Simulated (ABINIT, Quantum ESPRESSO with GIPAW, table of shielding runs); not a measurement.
# NMR shieldings of CaS (Oldhamite) in space group Fm-3m by two methods, part 2 of 2

How well do two plane-wave methods agree on the shieldings of CaS (Oldhamite) in space group Fm-3m?

ABINIT 10.8.3 and Quantum ESPRESSO with GIPAW.

So far: The structure; GIPAW: ground state; GIPAW: response.

The database entry behind the starting cell differs from later determinations by our own check (0.1 to 0.3 % short, probably kX units), so it need not match the best structure at ambient conditions.

## Step 4: Converse method: dipole on Ca1; PBE, zora 0, 19 Ha, 5×5×5 (4 shifts)

Level of this step: DFT, PBE, plane-wave PAW (JTH 2.0), scalar-relativistic datasets, non-relativistic dipole terms (zora 0), shielding from the orbital moment that a nuclear dipole induces (ABINIT).

A nuclear dipole of one atomic unit is put on one atom. The ground state with the dipole is followed by the k-derivatives of the wave functions, and the induced orbital moment, with its sign turned, is the shielding tensor applied to the dipole's direction; the site's symmetry gives the rest. The dipole breaks time reversal, so the whole zone is sampled. JTH 2.0 datasets hold the cores' Lamb term.

Contents of run.abi:

```
ndtset 2
acell 3*1.0 Angstrom
rprim
  0.00000000 2.84300000 2.84300000
  2.84300000 0.00000000 2.84300000
  2.84300000 2.84300000 0.00000000
natom 2
ntypat 2
znucl 20 16
typat 1 2
xred
  0.00000000 0.00000000 0.00000000
  0.50000000 0.50000000 0.50000000
pseudos "Ca_PBE_JTH.xml, S_PBE_JTH.xml"
ecut 19
pawecutdg 38
pawovlp -1
kptopt 3
ngkpt 5 5 5
nshiftk 4
shiftk 0.5 0.5 0.5  0.5 0 0  0 0.5 0  0 0 0.5
nband 8
occopt 1
nsym 1
symmorphi 0
istwfk *1
chkprim 0
chksymbreak 0
chksymtnons 0
optforces 0
optstress 0
pawcpxocc 2
usexcnhat 0
paral_atom 0
paral_kgb 0
prtden 0
prteig 0
prtebands 0
prtgsr 0
natnd 1
iatnd 1
atndlist 1 0 0
tolvrs1 1d-14
nstep1 50
rfddk2 1
rfdir2 1 1 1
iscf2 -3
getwfk2 -1
orbmag2 2
tolwfr2 1d-18
nstep2 30
prtwf2 0
```

Started as:

```sh
$ abinit run.abi > log
```

Numbers of over 12 decimals in the logs are rounded to 6 here.

Output:

```text
DATASET    1 : space group P1 (#  1); Bravais aP (primitive triclinic)
[...]
Values of the parameters that define the memory need for DATASET  1.
     intxc =       0    ionmov =       0      iscf =      17    lmnmax =      18
     lnmax =       6     mgfft =      30  mpssoang =       3    mqgrid =    3001
     natom =       2  nloc_mem =       2    nspden =       1   nspinor =       1
    nsppol =       1      nsym =       1    n1xccc =       1    ntypat =       2
    occopt =       1   xclevel =       2
       mpw =        1242          nfft =       27000          nkpt =         500
 PAW method is used; the additional fine FFT grid is defined by:
   mgfftf=        45    nfftf =     91125
[...]
DATASET    2 : space group P1 (#  1); Bravais aP (primitive triclinic)
[...]
Values of the parameters that define the memory need for DATASET  2 (RF).
     intxc =       0      iscf =      -3    lmnmax =      18     lnmax =       6
     mgfft =      30  mpssoang =       3    mqgrid =    3001     natom =       2
  nloc_mem =       2    nspden =       1   nspinor =       1    nsppol =       1
      nsym =       1    n1xccc =       1    ntypat =       2    occopt =       1
   xclevel =       2
      nfft =       27000          nkpt =         500
[...]
acell      1.8897261259E+00  1.8897261259E+00  1.8897261259E+00 Bohr
              amu      4.00780000E+01  3.20660000E+01
         atndlist      1.0000000000E+00  0.0000000000E+00  0.0000000000E+00
[...]
ecut      1.90000000E+01 Hartree
           getwfk1          0
           getwfk2         -1
            iatnd        1    0
             iscf1         17
             iscf2         -3
              ixc     -101130
           jdtset        1    2
     [kpt list left out]
           kptopt           3
         kptrlatt        5   -5    5     -5    5    5     -5   -5    5
[...]
natnd           1
            natom           2
            nband           8
           ndtset           2
            ngfft          30      30      30
          ngfftdg          45      45      45
             nkpt         500
            nstep1         50
            nstep2         30
             nsym           1
           ntypat           2
        nucdipmom      1.0000000000E+00  0.0000000000E+00  0.0000000000E+00
[...]
occ      2.000000  2.000000  2.000000  2.000000  2.000000  2.000000
[...]
optforces           0
        optstress           0
           orbmag1          0
           orbmag2          2
        pawcpxocc           2
        pawecutdg      3.80000000E+01 Hartree
          pawovlp     -1.0000000000E+00
[...]
rfddk1          0
            rfddk2          1
            rprim      0.0000000000E+00  2.8430000000E+00  2.8430000000E+00
[...]
shiftk      5.00000000E-01  5.00000000E-01  5.00000000E-01
          spgroup           1
        symmorphi           0
           tolvrs1     1.00000000E-14
           tolvrs2     0.00000000E+00
           tolwfr1     0.00000000E+00
           tolwfr2     1.00000000E-18
            typat      1  2
        usexcnhat           0
           useylm           1
     [wtk list left out]
[...]
xred      0.0000000000E+00  0.0000000000E+00  0.0000000000E+00
[...]
znucl       20.00000   16.00000
[...]
dimensions: {natom: 2, nkpt: 500, mband: 8, nsppol: 1, nspinor: 1, nspden: 1, mpw: 1242, }
cutoff_energies: {ecut:  19.0, pawecutdg:  38.0, }
electrons: {nelect:   1.60000000E+01, charge:   0.00000000E+00, occopt:   1.00000000E+00, tsmear:   1.00000000E-02, }
[...]
Unit cell volume ucvol=  3.1013957E+02 bohr^3
[...]
Coarse grid specifications (used for wave-functions):
[...]
Fine grid specifications (used for densities):
[...]
3.11353284E+02                                ecore*ucvol(ha*bohr**3)
[...]
solver: {iscf: 17, nstep: 50, nline: 4, wfoptalg: 10, }
tolerances: {tolvrs: 1.00E-14, }
[...]
ETOT  1  -47.464621762822    -4.746E+01 3.079E-01 2.349E+00
 ETOT  2  -47.526988399916    -6.237E-02 1.274E-03 4.029E-01
 ETOT  3  -47.527240217721    -2.518E-04 3.323E-05 1.008E-01
 ETOT  4  -47.527590904285    -3.507E-04 1.016E-06 2.653E-03
 ETOT  5  -47.527619824999    -2.892E-05 6.173E-08 1.554E-04
 ETOT  6  -47.527622545375    -2.720E-06 1.061E-08 6.190E-06
 ETOT  7  -47.527622620770    -7.540E-08 2.804E-10 6.499E-07
 ETOT  8  -47.527622623253    -2.482E-09 1.533E-11 1.030E-08
 ETOT  9  -47.527622623354    -1.020E-10 6.496E-13 2.638E-10
 ETOT 10  -47.527622623356    -1.833E-12 2.735E-14 2.756E-11
 ETOT 11  -47.527622623357    -2.487E-13 2.310E-15 6.974E-13
 ETOT 12  -47.527622623356     1.208E-13 2.895E-17 4.143E-14
 ETOT 13  -47.527622623356     2.203E-13 2.039E-18 7.186E-15

 At SCF step   13       nres2   =  7.19E-15 < tolvrs=  1.00E-14 =>converged.
[...]
comment   : Summary of ground state results
[...]
etotal    :  -4.75276226E+01
entropy   :   0.00000000E+00
[...]
f-sum rule ratio=    1.0120987670E+00
 Expectation of eigenvalue derivatives (hartree) for nkpt= 500  k points:
  (in case of degenerate eigenvalues, averaged derivative)
 [levels by k-point left out]

 Nine components of 2nd-order total energy (hartree) are
 1,2,3: 0th-order hamiltonian combined with 1st-order wavefunctions
     kin0=   3.48650046E+01 eigvalue=   6.21202497E-01  local=  -2.76923642E+01  nclr dpl0=  -4.96923928E-08
 4,5,6: 1st-order hamiltonian combined with 1st and 0th-order wfs
     kin1=  -3.32232734E+01  Hartree=   0.00000000E+00     xc=   0.00000000E+00  nclr dpl1=  -3.12275687E-10
 7,8,9: eventually, occupation + non-local contributions
    edocc=   0.00000000E+00     enl0=   7.68519580E+00   enl1=   1.24457312E+00
 10: eventually, PAW "on-site" Hxc contribution: epaw1=   0.00000000E+00
 1-10 gives the relaxation energy (to be shifted if some occ is /=2.0)
   erelax=  -1.64996617E+01
 11 Contribution from 1st-order change of wavefunctions overlap
 eovl1 =  -5.10311578E-01
  No Ewald or frozen-wf contrib.: the relaxation energy is the total one
 2DEtotal=   -0.1649966172E+02 Ha. Also 2DEtotal=   -0.448978668115E+03 eV
    (  non-var. 2DEtotal :   -1.6499661723E+01 Ha)
[...]
symkpt : not enough symmetry to change the number of k points.

 Initialisation of the first-order wave-functions :
  ireadwf=   0
[...]
solver: {iscf: -3, nstep: 30, nline: 4, wfoptalg: 10, }
tolerances: {tolwfr: 1.00E-18, }
[...]
At SCF step   11   max residual=  9.98E-19 < tolwfr=  1.00E-18 =>converged.
[...]
----iterations are completed or convergence reached----
[...]
f-sum rule ratio=    1.0120987670E+00
 Expectation of eigenvalue derivatives (hartree) for nkpt= 500  k points:
  (in case of degenerate eigenvalues, averaged derivative)
 [levels by k-point left out]

 Nine components of 2nd-order total energy (hartree) are
 1,2,3: 0th-order hamiltonian combined with 1st-order wavefunctions
     kin0=   3.48650046E+01 eigvalue=   6.21202498E-01  local=  -2.76923642E+01  nclr dpl0=  -4.96923926E-08
 4,5,6: 1st-order hamiltonian combined with 1st and 0th-order wfs
     kin1=  -3.32232734E+01  Hartree=   0.00000000E+00     xc=   0.00000000E+00  nclr dpl1=  -3.12275681E-10
 7,8,9: eventually, occupation + non-local contributions
    edocc=   0.00000000E+00     enl0=   7.68519580E+00   enl1=   1.24457311E+00
 10: eventually, PAW "on-site" Hxc contribution: epaw1=   0.00000000E+00
 1-10 gives the relaxation energy (to be shifted if some occ is /=2.0)
   erelax=  -1.64996617E+01
 11 Contribution from 1st-order change of wavefunctions overlap
 eovl1 =  -5.10311578E-01
  No Ewald or frozen-wf contrib.: the relaxation energy is the total one
 2DEtotal=   -0.1649966172E+02 Ha. Also 2DEtotal=   -0.448978668118E+03 eV
    (  non-var. 2DEtotal :   -1.6499661723E+01 Ha)
[...]
symkpt : not enough symmetry to change the number of k points.

 Initialisation of the first-order wave-functions :
  ireadwf=   0
[...]
solver: {iscf: -3, nstep: 30, nline: 4, wfoptalg: 10, }
tolerances: {tolwfr: 1.00E-18, }
[...]
ETOT  2  -16.499419527676     -3.035E-02 1.794E-03 0.000E+00
 ETOT  3  -16.499658814251     -2.393E-04 4.405E-05 0.000E+00
 ETOT  4  -16.499661680158     -2.866E-06 4.273E-07 0.000E+00
 ETOT  5  -16.499661721849     -4.169E-08 1.483E-08 0.000E+00
 ETOT  6  -16.499661722520     -6.710E-10 1.543E-10 0.000E+00
 ETOT  7  -16.499661722531     -1.164E-11 5.662E-12 0.000E+00
 ETOT  8  -16.499661722531     -3.908E-14 6.006E-14 0.000E+00
 ETOT  9  -16.499661722532     -1.918E-13 2.271E-15 0.000E+00
 ETOT 10  -16.499661722532      2.132E-14 2.438E-17 0.000E+00
 ETOT 11  -16.499661722532      1.421E-14 9.979E-19 0.000E+00

 At SCF step   11   max residual=  9.98E-19 < tolwfr=  1.00E-18 =>converged.
[...]
----iterations are completed or convergence reached----
[...]
f-sum rule ratio=    1.0120987670E+00
 Expectation of eigenvalue derivatives (hartree) for nkpt= 500  k points:
  (in case of degenerate eigenvalues, averaged derivative)
 [levels by k-point left out]

 Nine components of 2nd-order total energy (hartree) are
 1,2,3: 0th-order hamiltonian combined with 1st-order wavefunctions
     kin0=   3.48650046E+01 eigvalue=   6.21202489E-01  local=  -2.76923642E+01  nclr dpl0=  -4.96923926E-08
 4,5,6: 1st-order hamiltonian combined with 1st and 0th-order wfs
     kin1=  -3.32232734E+01  Hartree=   0.00000000E+00     xc=   0.00000000E+00  nclr dpl1=  -3.12275666E-10
 7,8,9: eventually, occupation + non-local contributions
    edocc=   0.00000000E+00     enl0=   7.68519580E+00   enl1=   1.24457312E+00
 10: eventually, PAW "on-site" Hxc contribution: epaw1=   0.00000000E+00
 1-10 gives the relaxation energy (to be shifted if some occ is /=2.0)
   erelax=  -1.64996617E+01
 11 Contribution from 1st-order change of wavefunctions overlap
 eovl1 =  -5.10311578E-01
  No Ewald or frozen-wf contrib.: the relaxation energy is the total one
 2DEtotal=   -0.1649966172E+02 Ha. Also 2DEtotal=   -0.448978668060E+03 eV
    (  non-var. 2DEtotal :   -1.6499661721E+01 Ha)
[...]
Orbital magnetic moment computed with DFPT derivative wavefunctions

 Orbital magnetic moment, Cartesian directions :
 -9.71477235E-04 -5.41221931E-10 -8.84955076E-10

 Chern vector, Cartesian directions :
  6.79803289E-08  1.20702479E-11  8.60710522E-13

 Orbital magnetic moment, term-by-term breakdown :
     rho(1) CC :  -1.02873193E-03 -1.48273474E-09 -2.50383785E-10
    rho(1) VV1 :   3.30265884E-04  2.36338000E-10 -2.45174709E-10
    rho(1) VV2 :   6.57168177E-06 -2.99460197E-11 -1.56937907E-11
     rho(0) NL :   3.57532377E-04  6.20531930E-10 -4.05693014E-10
   <L_R> terms :   6.57640138E-04  1.14593257E-10  3.19939434E-11
 <A0.An> terms :  -2.96992930E-05 -4.35505037E-15 -3.72173666E-15
    Lamb terms :  -1.26505609E-03  0.00000000E+00  0.00000000E+00
 Chern vector, term-by-term breakdown :
  Ch CC :   1.33284606E-06  1.31326691E-11 -1.39270189E-13
 Ch vv1 :  -1.26486573E-06 -1.06242120E-12  9.99980742E-13
 Ch vv2 :   1.90053018E-20  3.64549362E-20 -2.98479894E-20
[...]
---- first-order wavefunction calculations are completed ----

 respfn : d/dk was computed, but no 2DTE, so no DDB output.

== END DATASET(S) ==

[key lines of the parts left out:]
Total energy DC (eV): -2.93815143526861E+04
```

Along the dipole the shielding is 971.5 ppm. The Chern vector, which should vanish, has length 6.8e-08.

## Step 5: Converse method: dipole on Ca1; PBE, zora 0, 19 Ha, 4×4×4 (4 shifts)

Against the first converse run the mesh is changed, to see how fast the orbital moment converges.

Edit run.abi of step 4 so:

```diff
@@ -18,3 +18,3 @@
 kptopt 3
-ngkpt 5 5 5
+ngkpt 4 4 4
 nshiftk 4
```

Started as:

```sh
$ abinit run.abi > log
```

Output:

```text
[... set-up and SCF cycles left out ...]

 Orbital magnetic moment computed with DFPT derivative wavefunctions

 Orbital magnetic moment, Cartesian directions :
 -9.70401403E-04  1.90997441E-09 -2.00821898E-10

 Chern vector, Cartesian directions :
  1.68009694E-07 -4.94052545E-12  9.75344006E-12

 Orbital magnetic moment, term-by-term breakdown :
     rho(1) CC :  -1.02662121E-03  1.42789964E-09 -1.01642378E-09
    rho(1) VV1 :   3.29151029E-04 -2.83043183E-10  8.83989668E-11
    rho(1) VV2 :   6.57435479E-06  8.52471414E-12 -3.05742063E-11
     rho(0) NL :   3.57596626E-04  6.34880548E-10 -3.23310002E-10
   <L_R> terms :   6.57653011E-04  1.21696667E-10  1.08108368E-09
 <A0.An> terms :  -2.96991161E-05  1.60266655E-14  3.44679058E-15
    Lamb terms :  -1.26505609E-03  0.00000000E+00  0.00000000E+00
 Chern vector, term-by-term breakdown :
  Ch CC :   1.43208847E-06 -6.25269277E-12  1.00758153E-11
 Ch vv1 :  -1.26407877E-06  1.31216731E-12 -3.22375228E-13
 Ch vv2 :   1.70730078E-21  1.50523421E-20 -1.52677972E-20
[...]
---- first-order wavefunction calculations are completed ----

 respfn : d/dk was computed, but no 2DTE, so no DDB output.

== END DATASET(S) ==
```

Along the dipole the shielding is 970.4 ppm. The Chern vector, which should vanish, has length 1.7e-07.

## Step 6: Converse method: dipole on Ca1; PBE, zora 0, 19 Ha, 3×3×3 (4 shifts)

Against the first converse run the mesh is changed, to see how fast the orbital moment converges.

Edit run.abi of step 5 so:

```diff
@@ -18,3 +18,3 @@
 kptopt 3
-ngkpt 4 4 4
+ngkpt 3 3 3
 nshiftk 4
```

Started as:

```sh
$ abinit run.abi > log
```

Output:

```text
[... set-up and SCF cycles left out ...]

 Orbital magnetic moment computed with DFPT derivative wavefunctions

 Orbital magnetic moment, Cartesian directions :
 -9.69086340E-04  4.71353820E-10 -2.37135310E-10

 Chern vector, Cartesian directions :
  3.63704164E-07  1.09632286E-11 -1.21357970E-11

 Orbital magnetic moment, term-by-term breakdown :
     rho(1) CC :  -1.02346677E-03 -3.86534941E-10  1.18663764E-09
    rho(1) VV1 :   3.26836337E-04 -5.02460943E-10 -4.22748632E-10
    rho(1) VV2 :   6.59281247E-06  8.79132024E-11 -1.78319180E-11
     rho(0) NL :   3.57950439E-04  1.84438419E-09 -2.55206378E-10
   <L_R> terms :   6.57754414E-04 -5.71918947E-10 -7.27986296E-10
 <A0.An> terms :  -2.96974758E-05 -2.87396487E-14  2.68240386E-16
    Lamb terms :  -1.26505609E-03  0.00000000E+00  0.00000000E+00
 Chern vector, term-by-term breakdown :
  Ch CC :   1.62293879E-06  8.66600221E-12 -1.39335649E-11
 Ch vv1 :  -1.25923463E-06  2.29722644E-12  1.79776787E-12
 Ch vv2 :   1.85288457E-21 -1.91196207E-20  2.39137389E-20
[...]
---- first-order wavefunction calculations are completed ----

 respfn : d/dk was computed, but no 2DTE, so no DDB output.

== END DATASET(S) ==
```

Along the dipole the shielding is 969.1 ppm. The Chern vector, which should vanish, has length 3.6e-07. In mesh series on salts like this, lengths over 2.5e-7 went with errors from several ppm on light ions to many hundreds on heavy ones, so the run counts as not converged.

## Step 7: All levels side by side

The runs with the dipole on the other atom differ from those above in iatnd alone.

```tsv
level	dipole on	shielding along it (ppm)	Chern vector
PBE, zora 0, 19 Ha, 5×5×5 (4 shifts)	Ca1	971.5	6.8e-08
PBE, zora 0, 19 Ha, 5×5×5 (4 shifts)	S2	348.2	5.2e-08
PBE, zora 0, 19 Ha, 4×4×4 (4 shifts)	Ca1	970.4	1.7e-07
PBE, zora 0, 19 Ha, 4×4×4 (4 shifts)	S2	339.8	6.1e-07
PBE, zora 0, 19 Ha, 3×3×3 (4 shifts)	Ca1	969.1	3.6e-07
PBE, zora 0, 19 Ha, 3×3×3 (4 shifts)	S2	290.5	3.1e-06
```

Isotropic shieldings in ppm, all without the macroscopic shape term. Core time is summed over the runs of a row, on shared hosts.

```tsv
method	functional	relativity	cutoff	mesh	core time	σ Ca1	σ S2
GIPAW	PBE	scalar	55 Ry	8×8×8	11 min	974.3	348.2
converse	PBE	zora 0	19 Ha	5×5×5, 4 shifts	-	971.5	348.2
converse (too coarse for a site)	PBE	zora 0	19 Ha	4×4×4, 4 shifts	-	970.4	339.8
converse (too coarse for a site)	PBE	zora 0	19 Ha	3×3×3, 4 shifts	-	969.1	290.5
```

## Step 8: What came out

| Item | Value |
| --- | --- |
| σ_iso of 43Ca (Ca1), GIPAW | 974.3 ppm |
| σ_iso of 43Ca (Ca1), converse, zora 0 | 971.5 ppm |
| σ_iso of 33S (S2), GIPAW | 348.2 ppm |
| σ_iso of 33S (S2), converse, zora 0 | 348.2 ppm |

Without spin-orbit coupling the converse values lie -2.8 ppm (Ca1) and -0.0 ppm (S2) from GIPAW's. From mesh 4×4×4, 4 shifts to 5×5×5, 4 shifts the converse values move by +1.1 ppm (Ca1) and +8.4 ppm (S2). GIPAW's log warns of levels that differ between two diagonalisations, on empty bands alone, which the response doesn't use. GIPAW's log counts at most 2 levels as not converged, no more than its empty bands; which ones isn't printed. This build of gipaw.x prints that it isn't audited and that its numbers are no references by themselves. GIPAW's mesh and the cutoffs were not varied. Atoms are fixed at the given structure, with no thermal motion. The shape term of a sphere, left out, would add about 8 ppm to every shielding, by GIPAW's valence susceptibility.

[Banner, clock, file and dataset-listing lines were taken out of the logs.]

[Logs are printed without paths, hosts, clocks, repeated set-up lines and the standing remarks that a program may print on its own settings, such as how far it seeks lower states.]

[Hosts, paths, dates, database ids (printed as entryN), source tags and the programs' standing remarks are cut or masked in the printed files.]

[This study's Quantum ESPRESSO runs used a patched development version (8.0dev).]
